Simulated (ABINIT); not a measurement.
**A GW chain in ABINIT: MgTe (F-43m)**

Wanted: ground state, empty states, screening and self-energy for MgTe (F-43m).

Main program and level: ABINIT 10.8.3; LDA and many-body steps on it, plane waves.

## Step 1: Starting point

The structure is cubic, space group F-43m (No. 216). Conventional cell: a = 6.464 Å, b = 6.464 Å, c = 6.464 Å, α = 90.00°, β = 90.00°, γ = 90.00°. Nearest to Mg lie 4 Te at 2.80 Å. Te has 4 Mg at 2.80 Å nearest. Farther neighbours and most contacts between anions are not listed.

The cell and positions are those that the Materials Project relaxed with its own functionals (PBE, PBE+U or r2SCAN), kept fixed. Spin-orbit coupling is left out unless a step names it.

## Step 2: Ground state

This step: ABINIT 10.8.3; DFT, LDA, plane waves, norm-conserving pseudopotentials.

The ground-state density comes first.

run.abi reads:

```
acell 3*1.0 Angstrom
rprim 
  0.000000000000 3.231998823900 3.231998823900
  3.231998823900 0.000000000000 3.231998823900
  3.231998823900 3.231998823900 0.000000000000
ntypat 2
znucl 12 52
natom 2
typat 1 2
xred 
  0.000000000000 0.000000000000 0.000000000000
  0.750000000000 0.750000000000 0.750000000000
pp_dirpath "pseudos"
pseudos "Mg.upf, Te.upf"
ecut 39
ngkpt 6 6 6
nshiftk 1
shiftk 0 0 0
kptopt 1
chksymbreak 0
nband 22
occopt 1
tolvrs 1e-10
nstep 60
prtwf 0
optforces 0
optstress 0
indata_prefix "in"
outdata_prefix "out"
tmpdata_prefix "tmp"
```

Launch:

```sh
> OMP_NUM_THREADS=1 mpirun -n 8 abinit run.abi > log
```

Numbers of over 12 decimals in the logs are rounded to 6 here.

What it wrote:

```text
.Version 10.8.3 of ABINIT. v10.8.2 released Aug 2026.

 Symmetries : space group F-4 3 m (#216); Bravais cF (face-center cubic)
================================================================================
 Values of the parameters that define the memory need of the present run
     intxc =       0    ionmov =       0      iscf =       7    lmnmax =       6
     lnmax =       6     mgfft =      50  mpssoang =       3    mqgrid =    3001
     natom =       2  nloc_mem =       1    nspden =       1   nspinor =       1
    nsppol =       1      nsym =      24    n1xccc =    2501    ntypat =       2
    occopt =       1   xclevel =       1
-    mband =          22        mffmem =           1         mkmem =           2
       mpw =        5330          nfft =      125000          nkpt =          16
================================================================================
  Rough estimation (10% accuracy) of disk space for files :
================================================================================

--------------------------------------------------------------------------------
------------- Echo of variables that govern the present computation ------------
--------------------------------------------------------------------------------
 -outvars: echo values of preprocessed input variables --------
            acell      1.8897261259E+00  1.8897261259E+00  1.8897261259E+00 Bohr

      chksymbreak           0
             ecut      3.90000000E+01 Hartree
-          fftalg         312

              ixc       -1012
              kpt      0.00000000E+00  0.00000000E+00  0.00000000E+00
                       1.66666667E-01  0.00000000E+00  0.00000000E+00
                       3.33333333E-01  0.00000000E+00  0.00000000E+00
                       5.00000000E-01  0.00000000E+00  0.00000000E+00
                       1.66666667E-01  1.66666667E-01  0.00000000E+00
                       3.33333333E-01  1.66666667E-01  0.00000000E+00
                       5.00000000E-01  1.66666667E-01  0.00000000E+00
                      -3.33333333E-01  1.66666667E-01  0.00000000E+00
                      -1.66666667E-01  1.66666667E-01  0.00000000E+00
   [... 5 further rows ...]
                      -3.33333333E-01  3.33333333E-01  1.66666667E-01
                      -3.33333333E-01  5.00000000E-01  1.66666667E-01
         kptrlatt        6    0    0      0    6    0      0    0    6
          kptrlen      5.18246419E+01
P           mkmem           2
            natom           2
            nband          22
            ngfft          50      50      50
             nkpt          16
            nstep          60
             nsym          24
           ntypat           2
              occ      2.000000  2.000000  2.000000  2.000000  2.000000  2.000000
                       2.000000  2.000000  2.000000  2.000000  2.000000  2.000000
                       2.000000  2.000000  2.000000  2.000000  2.000000  0.000000
                       0.000000  0.000000  0.000000  0.000000
        optforces           0
        optstress           0
            prtwf           0
            rprim      0.0000000000E+00  3.2319988239E+00  3.2319988239E+00
[...]
spgroup         216

           tolvrs      1.00000000E-10

             xred      0.0000000000E+00  0.0000000000E+00  0.0000000000E+00
[...]
znucl       12.00000   52.00000

================================================================================

 chkinp: Checking input parameters for consistency.

================================================================================
== DATASET  1 ==================================================================
-   mpi_nproc: 8, omp_nthreads: 1 (-1 if OMP is not activated)

--- !DatasetInfo
iteration_state: {dtset: 1, }
dimensions: {natom: 2, nkpt: 16, mband: 22, nsppol: 1, nspinor: 1, nspden: 1, mpw: 5330, }
cutoff_energies: {ecut:  39.0, pawecutdg:  -1.0, }
electrons: {nelect:   3.40000000E+01, charge:   0.00000000E+00, occopt:   1.00000000E+00, tsmear:   1.00000000E-02, }

 Real(R)+Recip(G) space primitive vectors, cartesian coordinates (Bohr,Bohr^-1):
 R(1)=  0.0000000  6.1075926  6.1075926  G(1)= -0.0818653  0.0818653  0.0818653
 R(2)=  6.1075926  0.0000000  6.1075926  G(2)=  0.0818653 -0.0818653  0.0818653
 R(3)=  6.1075926  6.1075926  0.0000000  G(3)=  0.0818653  0.0818653 -0.0818653
 Unit cell volume ucvol=  4.5565924E+02 bohr^3
 Angles (23,13,12)=  6.00000000E+01  6.00000000E+01  6.00000000E+01 degrees

 getcut: wavevector=  0.0000  0.0000  0.0000  ngfft=  50  50  50
         ecut(hartree)=     39.000   => boxcut(ratio)=   2.05997

--- Pseudopotential description ------------------------------------------------
- Mg Generated using ONCVPSP code by D. R. Hamann
- 12.00000  10.00000  180309                  znucl, zion, pspdat
12 -1012 1 -1 1510                            pspcod,pspxc,lmax,lloc,mmax
     nproj     2     2     0
  pspatm : epsatm=    9.23542517
         --- l  ekb(1:nproj) -->
[...]
pspatm: atomic psp has been read  and splines computed

- Te Generated using ONCVPSP code by D. R. Hamann
- 52.00000  24.00000  180309                  znucl, zion, pspdat
12 -1012 2 -1 1278                            pspcod,pspxc,lmax,lloc,mmax
     nproj     2     2     2
  pspatm : epsatm=   29.40961451
         --- l  ekb(1:nproj) -->
[...]
2   -3.464597   -1.010459
 pspatm: atomic psp has been read  and splines computed

   1.31393135E+03                                ecore*ucvol(ha*bohr**3)
--------------------------------------------------------------------------------

_setup2: Arith. and geom. avg. npw (full set) are    5302.273    5302.249

================================================================================

--- !BeginCycle
iteration_state: {dtset: 1, }
solver: {iscf: 7, nstep: 60, nline: 4, wfoptalg: 0, }
tolerances: {tolvrs: 1.00E-10, }

     iter   Etot(hartree)      deltaE(h)  residm     vres2
 ETOT  1  -340.00742158463    -3.400E+02 1.092E+00 7.360E+01
 ETOT  2  -340.29266905660    -2.852E-01 9.613E-04 7.858E+00
 ETOT  3  -340.29494460983    -2.276E-03 3.429E-04 1.334E+00
 ETOT  4  -340.29510600827    -1.614E-04 1.135E-04 5.612E-02
 ETOT  5  -340.29511416461    -8.156E-06 1.132E-04 1.623E-02
 ETOT  6  -340.29511696545    -2.801E-06 3.436E-05 7.337E-04
 ETOT  7  -340.29511701690    -5.144E-08 3.971E-05 4.826E-05
 ETOT  8  -340.29511703016    -1.326E-08 1.007E-05 7.235E-07
 ETOT  9  -340.29511703028    -1.179E-10 1.152E-05 8.559E-09
 ETOT 10  -340.29511703026     2.018E-11 2.767E-06 3.978E-10
 ETOT 11  -340.29511703025     3.865E-12 5.199E-06 2.412E-12

 At SCF step   11       vres2   =  2.41E-12 < tolvrs=  1.00E-10 =>converged.

--- !ResultsGS
iteration_state: {dtset: 1, }
comment   : Summary of ground state results
lattice_vectors:
- [  0.0000000,   6.1075926,   6.1075926, ]
- [  6.1075926,   0.0000000,   6.1075926, ]
- [  6.1075926,   6.1075926,   0.0000000, ]
lattice_lengths: [   8.63744,    8.63744,    8.63744, ]
lattice_angles: [ 60.000,  60.000,  60.000, ] # degrees, (23, 13, 12)
lattice_volume:   4.5565924E+02
convergence: {deltae:  3.865E-12, res2:  2.412E-12, residm:  5.199E-06, diffor:  0.000E+00, }
etotal    :  -3.40295117E+02
entropy   :   0.00000000E+00
fermie    :   9.15993920E-02
cartesian_stress_tensor: null
pressure_GPa: null
xred      :
- [  0.0000E+00,   0.0000E+00,   0.0000E+00, Mg]
- [  7.5000E-01,   7.5000E-01,   7.5000E-01, Te]
cartesian_forces: null
force_length_stats: {min: null, max: null, mean: null, }

 Integrated electronic density in atomic spheres:
 ------------------------------------------------
 Atom  Sphere_radius  Integrated_density
    1        2.00000          8.28708116
    2        2.00000         19.97706032
================================================================================

 ----iterations are completed or convergence reached----

 Mean square residual over all n,k,spin=   23.696E-09; max=  51.987E-07
 reduced coordinates (array xred) for    2 atoms
       0.000000000000      0.000000000000      0.000000000000
       0.750000000000      0.750000000000      0.750000000000
 rms dE/dt=  0.0000E+00; max dE/dt=  0.0000E+00; dE/dt below (all hartree)
    1       0.000000000000      0.000000000000      0.000000000000
    2       0.000000000000      0.000000000000      0.000000000000

 cartesian coordinates (angstrom) at end:
    1      0.000000     0.000000     0.000000
    2      4.847998     4.847998     4.847998
 length scales=  1.889726125908  1.889726125908  1.889726125908 bohr
              =  1.000000000000  1.000000000000  1.000000000000 angstroms
 prteigrs : about to open file out_EIG
 Fermi (or HOMO) energy (hartree) =   0.09160   Average Vxc (hartree)=  -0.31611
 Eigenvalues (hartree) for nkpt=  16  k points:
 kpt#   1, nband= 22, wtk=  0.00463, kpt=  0.0000  0.0000  0.0000 (reduced coord)
  -5.69038   -3.85989   -3.85989   -3.85989   -2.64377   -1.44648   -1.44648   -1.44648
  -1.19466   -1.19466   -1.19466   -1.19438   -1.19438   -0.28613    0.09160    0.09160
   0.09160    0.17168    0.29044    0.29044    0.29044    0.40466
 prteigrs : prtvol=0 or 1, do not print more k-points.

--- !EnergyTerms
iteration_state     : {dtset: 1, }
comment             : Components of total free energy in Hartree
kinetic             :  1.28173994624781E+02
hartree             :  1.34805928034872E+02
xc                  : -4.43015974608201E+01
Ewald energy        : -1.42621497803528E+02
psp_core            :  2.88358325378895E+00
local_psp           : -3.85309084592606E+02
non_local_psp       : -3.39264430867389E+01
total_energy        : -3.40295117030251E+02
total_energy_eV     : -9.25990186713148E+03
band_energy         : -6.07684033441151E+01

== END DATASET(S) ==============================================================
================================================================================

 -outvars: echo values of variables after computation  --------
           etotal     -3.4029511703E+02
            nband          22
             nkpt          16
          spgroup         216
 [... the other variables as echoed above ...]

 Calculation completed.
```

It took 12 s on 8 MPI ranks of Arm Neoverse V1, shared host; peak memory 0.68 GiB.

Numbers from this step:

- total energy: -9259.9019 eV
- gap: 2.179 eV
- k of the valence top: 0, 0, 0
- k of the conduction bottom: 0, 0, 0
- least direct gap: 2.179 eV

The gap is direct, at Γ.

(Part 1 of 3 ends here.)

[Paths, hosts, dates, memory and timing lines, banners, echoed tables and standing remarks are left out of the program output.]

[Logs are printed without paths, hosts, clocks, repeated set-up lines and the standing remarks that a program may print on its own settings, such as how far it seeks lower states.]

[Runs of the session that timed out or met a known fault of the program may be left out.]

[Hosts, paths, dates, database ids (printed as entryN), source tags and the programs' standing remarks are cut or masked in the printed files.]

[G0W0 gaps are taken among the corrected bands and points alone; a level outside them can change the order at an edge.]

[Where the unnamed code stands beside ABINIT at settings called matched, ABINIT's density can come from a denser mesh and the files from another edition; pairs whose starting gaps differed by over 0.03 eV were left out, so agreement reads better than it is.]
